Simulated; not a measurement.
**A convergence test on ZnSiAs2 (I-42d): wavefunction cutoff**

Wanted: the cheapest wavefunction cutoff that holds the LDA gap of ZnSiAs2 (I-42d).

Program: an electronic-structure code. Level of theory: DFT, LDA, plane waves, PAW; PAW set soft_1. Results are calculated unless marked as measured.

Most raw output is cut from this account.

## (1) Set-up

Symmetry: I-42d, No. 122, tetragonal system. Conventional cell: a = 5.607 Å, b = 5.607 Å, c = 10.939 Å, α = 90.00°, β = 90.00°, γ = 90.00°. Nearest to Zn lie 4 As at 2.45 Å. Si has 4 As at 2.37 Å nearest. Nearest to As lie 2 Si at 2.37 Å and 2 Zn at 2.45 Å. Farther neighbours are not listed.

The cell and positions are those that the Materials Project relaxed with its own functionals (PBE, PBE+U or r2SCAN), kept fixed.

## (2) Wavefunction cutoff: 190 eV

Contents of input.yaml:

```yaml
crystal:
  lattice:
    - [-2.8034814401, 2.8034814401, 5.4693400406]
    - [2.8034814401, -2.8034814401, 5.4693400406]
    - [2.8034814401, 2.8034814401, -5.4693400406]
  atoms:
    - { symbol: Zn, position: [0.0, 0.0, 0.0] }
    - { symbol: Zn, position: [0.75, 0.25, 0.5] }
    - { symbol: Si, position: [0.5, 0.5, 0.0] }
    - { symbol: Si, position: [0.25, 0.75, 0.5] }
    - { symbol: As, position: [0.875, 0.86220828, 0.48720828] }
    - { symbol: As, position: [0.13779172, 0.625, 0.01279172] }
    - { symbol: As, position: [0.61220828, 0.125, 0.98720828] }
    - { symbol: As, position: [0.375, 0.38779172, 0.51279172] }
kpoints:
  mp_grid: { grid: [6, 6, 6] }
  band_path:
    path:
      - [0.0, 0.0, 0.0]
      - [0.0, 0.0, 0.5]
      - [0.25, 0.25, 0.25]
      - [0.0, 0.5, 0.0]
      - [0.5, 0.5, -0.5]
      - [0.3156849, 0.6843151, -0.3156849]
      - [-0.3156849, 0.3156849, 0.3156849]
      - [-0.1313698, 0.1313698, 0.5]
    npoints: 1
hamiltonian:
  xc: lda
  pseudopotentials: { kind: paw, paw: { folder: soft_1 }, xc_functional: pbe }
scf:
  occupations: { method: fermi_dirac, width: 0.02 }
  n_extra_bands: 6
  max_iter: 80
output:
  eigenvalues: true
basis:
  ecutwfc: 190.0
```

Started as:

```console
> dft run input.yaml --threads 3 --pin off --max-ram 92160MiB --backend cuda --events-out ev --progress --plain --runs-dir out --devices 1 --max-vram 13GiB
```

Wall time 7.3 s (1 × NVIDIA H100 80GB HBM3 (shared by 6 runs) with 3 threads of AMD EPYC 7R13 (Zen 3), shared host); peak memory 0.89 GiB; 3.8 s of CPU time.

This step gave:

| Property | Result |
| --- | --- |
| gap | 0.8678 eV |
| valence top at | Γ |
| conduction bottom at | Γ |
| least direct gap | 0.8678 eV |

The gap is direct, at Γ.

## (3) Wavefunction cutoff: 290 eV

Changes to input.yaml since step 2:

```diff
@@ -31,3 +31,3 @@
 scf:
-  occupations: { method: fermi_dirac, width: 0.02 }
+  occupations: { method: fixed }
   n_extra_bands: 6
@@ -37,2 +37,2 @@
 basis:
-  ecutwfc: 190.0
+  ecutwfc: 290.0
```

The job ended after 9.2 s (1 × NVIDIA H100 80GB HBM3 (shared by 6 runs) with 3 threads; peak memory 0.91 GiB; 4.3 s of CPU time).

This step gave:

```yaml
gap: 0.9411 eV
valence_top_at: Γ
conduction_bottom_at: Γ
least_direct_gap: 0.9411 eV
```

The gap is 0.941 eV, +0.073 eV from the run before at this level.

## (4) Wavefunction cutoff: 420 eV (the default)

input.yaml, the sections that differ from step 3:

```yaml
kpoints:
  mp_grid: { grid: [6, 6, 6] }
  band_path:
    path:
      - [[0.0, 0.0, 0.0], [0.0, 0.0, 0.5], [0.25, 0.25, 0.25], [0.0, 0.5, 0.0], [0.0, 0.0, 0.0], [0.5, 0.5, -0.5], [0.3156849, 0.6843151, -0.3156849]]
      - [[-0.3156849, 0.3156849, 0.3156849], [0.0, 0.0, 0.0]]
      - [[0.0, 0.0, 0.5], [-0.1313698, 0.1313698, 0.5]]
      - [[0.5, 0.5, -0.1313698], [0.5, 0.5, -0.5]]
    npoints: 10
scf:
  occupations: { method: fermi_dirac, width: 0.02 }
  n_extra_bands: 6
output:
  eigenvalues: true
  write_density: true
  write_potential: true
  elf: true
  volumetric_format: npy
# crystal, hamiltonian: as in step 3
# basis: removed
```

Wall time 10 s (1 × NVIDIA H100 80GB HBM3 (shared by 6 runs) with 3 threads); peak memory 1 GiB.

Numbers from this step:

```
gap                  : 0.9412 eV
valence top at       : Γ
conduction bottom at : Γ
least direct gap     : 0.9412 eV
```

The gap is 0.941 eV, as in the run before at this level.

## (5) Wavefunction cutoff: 630 eV

input.yaml, the sections that differ from step 4:

```yaml
kpoints:
  mp_grid: { grid: [6, 6, 6] }
  band_path:
    path:
      - [0.0, 0.0, 0.0]
      - [0.0, 0.0, 0.5]
      - [0.25, 0.25, 0.25]
      - [0.0, 0.5, 0.0]
      - [0.5, 0.5, -0.5]
      - [0.3156849, 0.6843151, -0.3156849]
      - [-0.3156849, 0.3156849, 0.3156849]
      - [-0.1313698, 0.1313698, 0.5]
    npoints: 1
scf:
  occupations: { method: fixed }
  n_extra_bands: 6
  max_iter: 80
output:
  eigenvalues: true
basis:
  ecutwfc: 630.0
# crystal, hamiltonian: as in step 4
```

Elapsed: 12 s, on 1 × NVIDIA H100 80GB HBM3 (shared by 6 runs) with 3 threads; peak memory 1 GiB.

Numbers from this step:

* gap: 0.9414 eV
* valence top at: Γ
* conduction bottom at: Γ
* least direct gap: 0.9414 eV

The gap is 0.941 eV, as in the run before at this level.

## (6) The series

Differences are against the last row; a negative gap means that bands overlap, and a run with a band path holds that path's time. Times are wall times on 1 × NVIDIA H100 80GB HBM3 (shared by 6 runs) with 3 threads of AMD EPYC 7R13 (Zen 3), shared host, good to a factor of about two.

```tsv
wavefunction cutoff	gap (eV)	direct gap (eV)	gap error (eV)	energy error (meV/atom)	irreducible k	time
190 eV	0.868	0.868	−0.074	+6081.2	30	7.3 s
290 eV	0.941	0.941	−0.0003	+99.7	30	9.2 s
420 eV	0.941	0.941	−0.0002	+1.2	30	10 s
630 eV	0.941	0.941	+0.000	+0.0	30	12 s
```

## (7) Summary of results

```
190 eV : 0.868 eV
290 eV : 0.941 eV
420 eV : 0.941 eV
630 eV : 0.941 eV
```

What this shows: The gap holds to 0.02 eV from 290 eV on. At 190 eV the gap is off by −0.074 eV and the energy by +6081 meV/atom.

[Paths, hosts, dates, memory and timing lines, banners, echoed tables and standing remarks are left out of the program output.]

[Logs are printed without paths, hosts, clocks, repeated set-up lines and the standing remarks that a program may print on its own settings, such as how far it seeks lower states.]

[Runs of the session that timed out or met a known fault of the program may be left out.]

[Cells called generated may have been cut or substituted from an entry of the Crystallography Open Database or the Materials Project.]

[Hosts, paths, dates, database ids (printed as entryN), source tags and the programs' standing remarks are cut or masked in the printed files.]
